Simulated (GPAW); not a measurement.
## Energy-loss spectra of NaH at finite momentum

What would EELS show for NaH at finite q?

Main program and level: GPAW 26.7.0; DFT, revPBE, plane-wave PAW (GPAW data sets), scalar-relativistic, RPA, finite momentum transfer.

## 1. Set-up

The structure is cubic, space group Fm-3m (No. 225). The conventional cell has a = 4.880 Å, b = 4.880 Å, c = 4.880 Å, α = 90.00°, β = 90.00°, γ = 90.00°. Na has 6 H at 2.44 Å nearest. Nearest to H lie 6 Na at 2.44 Å. Farther neighbours are not listed.

## 2. Ground state

First the ground state: is it a metal or has it a gap?

This step: DFT, revPBE, plane-wave PAW (GPAW data sets), scalar-relativistic, ground state (GPAW 26.7.0).

Input file gs.py:

```python
from ase import Atoms
from ase.dft.bandgap import bandgap
from gpaw import GPAW, PW, FermiDirac

atoms = Atoms(['Na', 'H'],
              cell=[[0.000000000000, 2.440000000000, 2.440000000000],
                    [2.440000000000, 0.000000000000, 2.440000000000],
                    [2.440000000000, 2.440000000000, 0.000000000000]],
              scaled_positions=[[0.000000000000, 0.000000000000, 0.000000000000],
                                [0.500000000000, 0.500000000000, 0.500000000000]],
              pbc=[True, True, True])
atoms.calc = GPAW(mode=PW(500), xc='revPBE', kpts={'size': (8, 8, 8), 'gamma': True},
                  occupations=FermiDirac(0.05), maxiter=150, txt='gs.txt')
print('energy (eV)', atoms.get_potential_energy())
print('Fermi level (eV)', atoms.calc.get_fermi_level())
print('valence electrons', atoms.calc.get_number_of_electrons())
print('gap (eV)', bandgap(atoms.calc, output=None)[0])
print('direct gap (eV)', bandgap(atoms.calc, direct=True, output=None)[0])
atoms.calc.write('gs.gpw')
```

Run with:

```console
$ OMP_NUM_THREADS=1 python gs.py
```

Numbers of over 12 decimals in the logs are rounded to 6 here.

The log of the run:

```text
__  _  _
 | _ |_)|_||  |
 |__||  | ||/\| - 26.7.0

Versions:
  Python: 3.12.14
  ASE:    3.29.0
  Numpy:  2.5.5
  Scipy:  1.18.1
  Libxc:  7.0.0

Input parameters:
  mode=PW(ecut=500.0),
  kpts=MonkhorstPack(size=(8, 8, 8), gamma=True),
  maxiter=150,
  occupations=Occupations(name='fermi-dirac', width=0.05, fixmagmom=False),
  xc=XC(name='revPBE')

Diagonalizing LCAO Hamiltonian
Converting LCAO to pw mode

[...]
|          6 |        15.152 |     0.000 |
|          7 |        15.152 |     0.000 |

Gap: 3.902 eV
Transition (v -> c):
  (s=0, k=16, n=3, [0.50, 0.25, -0.25]) -> (s=0, k=28, n=4, [0.50, 0.50, 0.50])
Direct/indirect transitions are different
Direct gap: 4.717 eV
Transition at: (s=0, k=28, n=3, [0.50, 0.50, 0.50])

--- standard output ---
energy (eV) -4.873316
Fermi level (eV) 0.069409
valence electrons 8.0
gap (eV) 3.902003
direct gap (eV) 4.716647
[key lines of the parts left out:]
Converged in 9 steps
Free energy:      -4.873316
dipole moment: (-4.532920, -4.532920, -4.532920)  # |e|*Ang
```

It took 5.6 s on 1 thread of Intel Xeon Platinum 8488C (Sapphire Rapids), shared host; peak memory 0.12 GiB.

Read-outs, printed or worked out from the files:

* energy: -4.873 eV
* Fermi energy: 0.06941 eV
* gap on the k-mesh: 3.902 eV
* direct gap on the mesh: 4.717 eV
* electrons: 8

There is a gap, 3.90 eV on this mesh (points off the mesh can give less).

## 3. Bands for the response

At the fixed density, many empty bands are solved on the mesh of the response, since the spectrum sums over them.

This step: DFT, revPBE, plane-wave PAW (GPAW data sets), scalar-relativistic, bands at fixed density (GPAW 26.7.0).

Input file nscf.py:

```python
from ase.dft.bandgap import bandgap
from gpaw import GPAW, FermiDirac

calc = GPAW('gs.gpw').fixed_density(kpts={'size': (12, 12, 12), 'gamma': True}, nbands=27, convergence={'bands': 21},
                                    occupations=FermiDirac(0.001), txt='nscf.txt')
print('gap (eV)', bandgap(calc, output=None)[0])
print('direct gap (eV)', bandgap(calc, direct=True, output=None)[0])
print('top band over the Fermi level (eV)', min(calc.get_eigenvalues(kpt=k)[20] for k in range(len(calc.get_ibz_k_points()))) - calc.get_fermi_level())
calc.write('full.gpw', mode='all')
```

Run with:

```console
$ OMP_NUM_THREADS=1 python nscf.py
```

The log of the run:

```text
Diagonalizing LCAO Hamiltonian
Converting LCAO to pw mode
convergence criteria:
- Maximum integral of absolute [eigenst]ate change: 4e-08 eV^2 / valence electron
maximum number of iterations: 150

SCF iterations
|iter     |      energy | eigst |  dens |
|iter:   1||             | +3.49 |       |
|iter:   2||             | +1.61 |       |
|iter:   3||             | -1.12 |       |
|iter:   4||             | -2.98 |       |
|iter:   5||             | -4.95 |       |
|iter:   6||             | -6.59 |       |
|iter:   7||             | -7.37 |       |
|iter:   8||             | -8.03c|       |
SCF steps: 8
  __  _  _
 | _ |_)|_||  |
 |__||  | ||/\| - 26.7.0

Versions:
  Python: 3.12.14
  ASE:    3.29.0
  Numpy:  2.5.5
  Scipy:  1.18.1
  Libxc:  7.0.0

Input parameters:
  mode=PW(ecut=500.0),
  convergence={'bands': 21},
  gpts=array([18, 18, 18]),
  kpts=MonkhorstPack(size=(12, 12, 12), gamma=True),
  maxiter=150,
  nbands=27,
  occupations=Occupations(name='fermi-dirac', width=0.001, fixmagmom=False),
  parallel={},
  xc=XC(name='revPBE')

--- standard output ---
gap (eV) 3.902003
direct gap (eV) 4.716647
top band over the Fermi level (eV) 33.903547
```

Wall time 21 s (1 thread); peak memory 0.16 GiB.

## 4. Loss at finite momentum

The inverse dielectric function at finite momentum is what electrons and inelastic X-rays measure.

This step: DFT, revPBE, plane-wave PAW (GPAW data sets), scalar-relativistic, RPA, finite momentum transfer (GPAW 26.7.0).

Input file eels.py:

```python
import numpy as np
from gpaw.response.df import DielectricFunction

df = DielectricFunction('full.gpw', frequencies={'type': 'nonlinear', 'domega0': 0.03, 'omega2': 8},
                        ecut=30,
                        eta=0.1,
                        nbands=21,
                        txt='df.txt')
for i, q_c in enumerate([[0.0833333333, 0.0000000000, 0.0000000000], [0.1666666667, 0.0000000000, 0.0000000000], [0.3333333333, 0.0000000000, 0.0000000000], [0.5000000000, 0.0000000000, 0.0000000000]]):
    df.get_eels_spectrum(xc='RPA', q_c=np.array(q_c), filename=f'eels_{i}.csv')
```

Run with:

```console
$ OMP_NUM_THREADS=1 python eels.py
```

The log of the run:

```text
Using integrator: PointIntegrator
NonLinearFrequencyDescriptor(from 0.000 to 66.562 eV, 500 points)
Nonperiodic BCs:  [False False False]
Using integrator: PointIntegrator
NonLinearFrequencyDescriptor(from 0.000 to 66.562 eV, 500 points)
Nonperiodic BCs:  [False False False]

Calculating chi0 body with:
    Ground state adapter containing:
    Number of spins: 1
    Number of kpoints: 1728
    Number of irreducible kpoints: 72
    Number of completely occupied states: 4
    Number of partially occupied states: 4

    Linear response parametrization:
    q_c: [0.0833333333, 0.0, 0.0]
    Number of frequency points: 500
    Planewave cutoff: 30.0
    Number of bands: 21
    Number of planewaves: 15
    Broadening (eta): 0.1

Integrating chi0 body.

Symmetries of q_c:
    Direct symmetries (Uq -> q): 6
    Indirect symmetries (TUq -> q): 0
In total 6 allowed symmetries.

364 groups of equivalent kpoints. 78.935185% reduction.

Integral kind: spectral function
```

Run time: 19 s. Hardware: 1 thread; peak memory 0.17 GiB.

Read-outs, printed or worked out from the files:

| Item | Value |
| --- | --- |
| centre of weight of the strongest loss peak in the window | 10.74 eV |

The loss function −Im 1/ε(q,E) has structure finer than the step of the table below, so its rows give means over 1 eV, whole bins alone (the curve runs from 0 to 29.9 eV). Peaks (eV: height): q = 0.19 Å⁻¹ 9.5: 1.32, 10.2: 1.43, 11.0: 1.52, 12.0: 1.41; q = 0.37 Å⁻¹ 8.8: 1.13, 10.4: 1.32, 12.1: 1.57, 15.3: 0.792; q = 0.74 Å⁻¹ 9.8: 0.898, 11.0: 1.18, 12.1: 1.12, 14.8: 1.19; q = 1.11 Å⁻¹ 11.0: 0.752, 15.1: 1.32, 15.7: 1.02, 17.0: 0.805.

The momentum lies along (-0.58, 0.58, 0.58). Table of loss function −Im 1/ε(q,E) by energy loss; means over each step:

| energy loss (eV) | q = 0.19 Å⁻¹ | q = 0.37 Å⁻¹ | q = 0.74 Å⁻¹ | q = 1.11 Å⁻¹ |
| --- | --- | --- | --- | --- |
| 1 | 0.00119 | 0.00111 | 8.9e-4 | 6.7e-4 |
| 2 | 0.00261 | 0.00242 | 0.00195 | 0.00148 |
| 3 | 0.00465 | 0.00430 | 0.00356 | 0.00275 |
| 4 | 0.00890 | 0.00900 | 0.0118 | 0.0104 |
| 5 | 0.0518 | 0.0453 | 0.0489 | 0.0437 |
| 6 | 0.178 | 0.151 | 0.152 | 0.145 |
| 7 | 0.370 | 0.323 | 0.170 | 0.135 |
| 8 | 0.685 | 0.574 | 0.386 | 0.243 |
| 9 | 1.07 | 0.966 | 0.639 | 0.389 |
| 10 | 1.26 | 1.18 | 0.765 | 0.458 |
| 11 | 1.24 | 1.16 | 0.872 | 0.585 |
| 12 | 1.24 | 1.25 | 0.951 | 0.516 |
| 13 | 0.855 | 0.955 | 0.970 | 0.567 |
| 14 | 0.711 | 0.809 | 0.991 | 0.708 |
| 15 | 0.575 | 0.667 | 0.912 | 0.993 |
| 16 | 0.408 | 0.422 | 0.620 | 0.863 |
| 17 | 0.265 | 0.293 | 0.389 | 0.610 |
| 18 | 0.184 | 0.182 | 0.229 | 0.361 |
| 19 | 0.119 | 0.139 | 0.212 | 0.340 |
| 20 | 0.106 | 0.123 | 0.207 | 0.351 |
| 21 | 0.143 | 0.159 | 0.194 | 0.245 |
| 22 | 0.172 | 0.169 | 0.167 | 0.202 |
| 23 | 0.133 | 0.137 | 0.123 | 0.133 |
| 24 | 0.119 | 0.117 | 0.105 | 0.104 |
| 25 | 0.0887 | 0.0969 | 0.0796 | 0.0768 |
| 26 | 0.0856 | 0.0782 | 0.0659 | 0.0642 |
| 27 | 0.130 | 0.130 | 0.113 | 0.102 |
| 28 | 0.139 | 0.137 | 0.123 | 0.120 |
| 29 | 0.102 | 0.101 | 0.0908 | 0.0909 |

## 5. Loss with ALDA

The adiabatic LDA kernel adds short-range exchange and correlation to the response; in crystals it binds no excitons.

This step: DFT, revPBE, plane-wave PAW (GPAW data sets), scalar-relativistic, linear-response TDDFT with the ALDA kernel, finite momentum transfer (GPAW 26.7.0).

Input file eels.py:

```python
import numpy as np
from gpaw.response.df import DielectricFunction

df = DielectricFunction('full.gpw', frequencies={'type': 'nonlinear', 'domega0': 0.03, 'omega2': 8},
                        ecut=30,
                        eta=0.1,
                        nbands=21,
                        txt='df.txt')
for i, q_c in enumerate([[0.2500000000, 0.0000000000, 0.0000000000], [0.5000000000, 0.0000000000, 0.0000000000]]):
    df.get_eels_spectrum(xc='ALDA', q_c=np.array(q_c), filename=f'eels_{i}.csv')
```

Run with:

```console
$ OMP_NUM_THREADS=1 python eels.py
```

The log of the run:

```text
Using integrator: PointIntegrator
NonLinearFrequencyDescriptor(from 0.000 to 66.562 eV, 500 points)
Nonperiodic BCs:  [False False False]
Using integrator: PointIntegrator
NonLinearFrequencyDescriptor(from 0.000 to 66.562 eV, 500 points)
Nonperiodic BCs:  [False False False]

Calculating chi0 body with:
    Ground state adapter containing:
    Number of spins: 1
    Number of kpoints: 1728
    Number of irreducible kpoints: 72
    Number of completely occupied states: 4
    Number of partially occupied states: 4

    Linear response parametrization:
    q_c: [0.25, 0.0, 0.0]
    Number of frequency points: 500
    Planewave cutoff: 30.0
    Number of bands: 21
    Number of planewaves: 12
    Broadening (eta): 0.1

Integrating chi0 body.

Symmetries of q_c:
    Direct symmetries (Uq -> q): 6
    Indirect symmetries (TUq -> q): 0
In total 6 allowed symmetries.

364 groups of equivalent kpoints. 78.935185% reduction.

Integral kind: spectral function
```

It took 10 s on 1 thread; peak memory 0.2 GiB.

This step gave:

- centre of weight of the strongest loss peak in the window: 11.51 eV

The loss function −Im 1/ε(q,E) has structure finer than the step of the table below, so its rows give means over 1 eV, whole bins alone (the curve runs from 0 to 29.9 eV). Peaks (eV: height): q = 0.56 Å⁻¹ 8.8: 1.05, 9.8: 1.47, 10.7: 1.48, 12.3: 1.50; q = 1.11 Å⁻¹ 9.0: 0.698, 10.1: 0.732, 11.0: 0.914, 12.8: 0.843, 14.1: 1.18, 15.0: 1.27, 15.7: 0.835.

The momentum lies along (-0.58, 0.58, 0.58). Loss function −Im 1/ε(q,E) against energy loss; means over each step:

| energy loss (eV) | q = 0.56 Å⁻¹ | q = 1.11 Å⁻¹ |
| --- | --- | --- |
| 1 | 0.00113 | 8.8e-4 |
| 2 | 0.00247 | 0.00195 |
| 3 | 0.00445 | 0.00366 |
| 4 | 0.0122 | 0.0138 |
| 5 | 0.0567 | 0.0581 |
| 6 | 0.135 | 0.204 |
| 7 | 0.298 | 0.191 |
| 8 | 0.560 | 0.399 |
| 9 | 0.917 | 0.596 |
| 10 | 1.14 | 0.630 |
| 11 | 1.26 | 0.718 |
| 12 | 1.40 | 0.679 |
| 13 | 1.13 | 0.758 |
| 14 | 0.955 | 0.907 |
| 15 | 0.662 | 0.962 |
| 16 | 0.378 | 0.690 |
| 17 | 0.250 | 0.456 |
| 18 | 0.154 | 0.288 |
| 19 | 0.137 | 0.284 |
| 20 | 0.130 | 0.285 |
| 21 | 0.143 | 0.195 |
| 22 | 0.118 | 0.166 |
| 23 | 0.0875 | 0.113 |
| 24 | 0.0707 | 0.0900 |
| 25 | 0.0546 | 0.0690 |
| 26 | 0.0520 | 0.0616 |
| 27 | 0.117 | 0.108 |
| 28 | 0.131 | 0.124 |
| 29 | 0.0932 | 0.0923 |

## 6. Results

```json
{
  "centre of weight of the strongest loss peak in the window (loss at finite momentum, q = 0.19 per Å)": "10.7 eV",
  "centre of weight of the strongest loss peak in the window (loss with ALDA, q = 0.56 per Å)": "11.5 eV"
}
```

**Reading.** At q = 0.19 Å⁻¹ the loss function has distinct maxima near 9.6 eV, 10.2 eV, 11.0 eV and 12.0 eV. Heights and fine structure depend on the k-mesh and the broadening typed. The window ends at 30 eV, and stronger loss can lie above it. Excitons are missing, and the revPBE gap sets the onset of loss too low as a rule.

[Machine, clock and banner lines and Python warnings are left out of the logs.]

[Logs are printed without paths, hosts, clocks, repeated set-up lines and the standing remarks that a program may print on its own settings, such as how far it seeks lower states.]

[Hosts, paths, dates, database ids (printed as entryN), source tags and the programs' standing remarks are cut or masked in the printed files.]
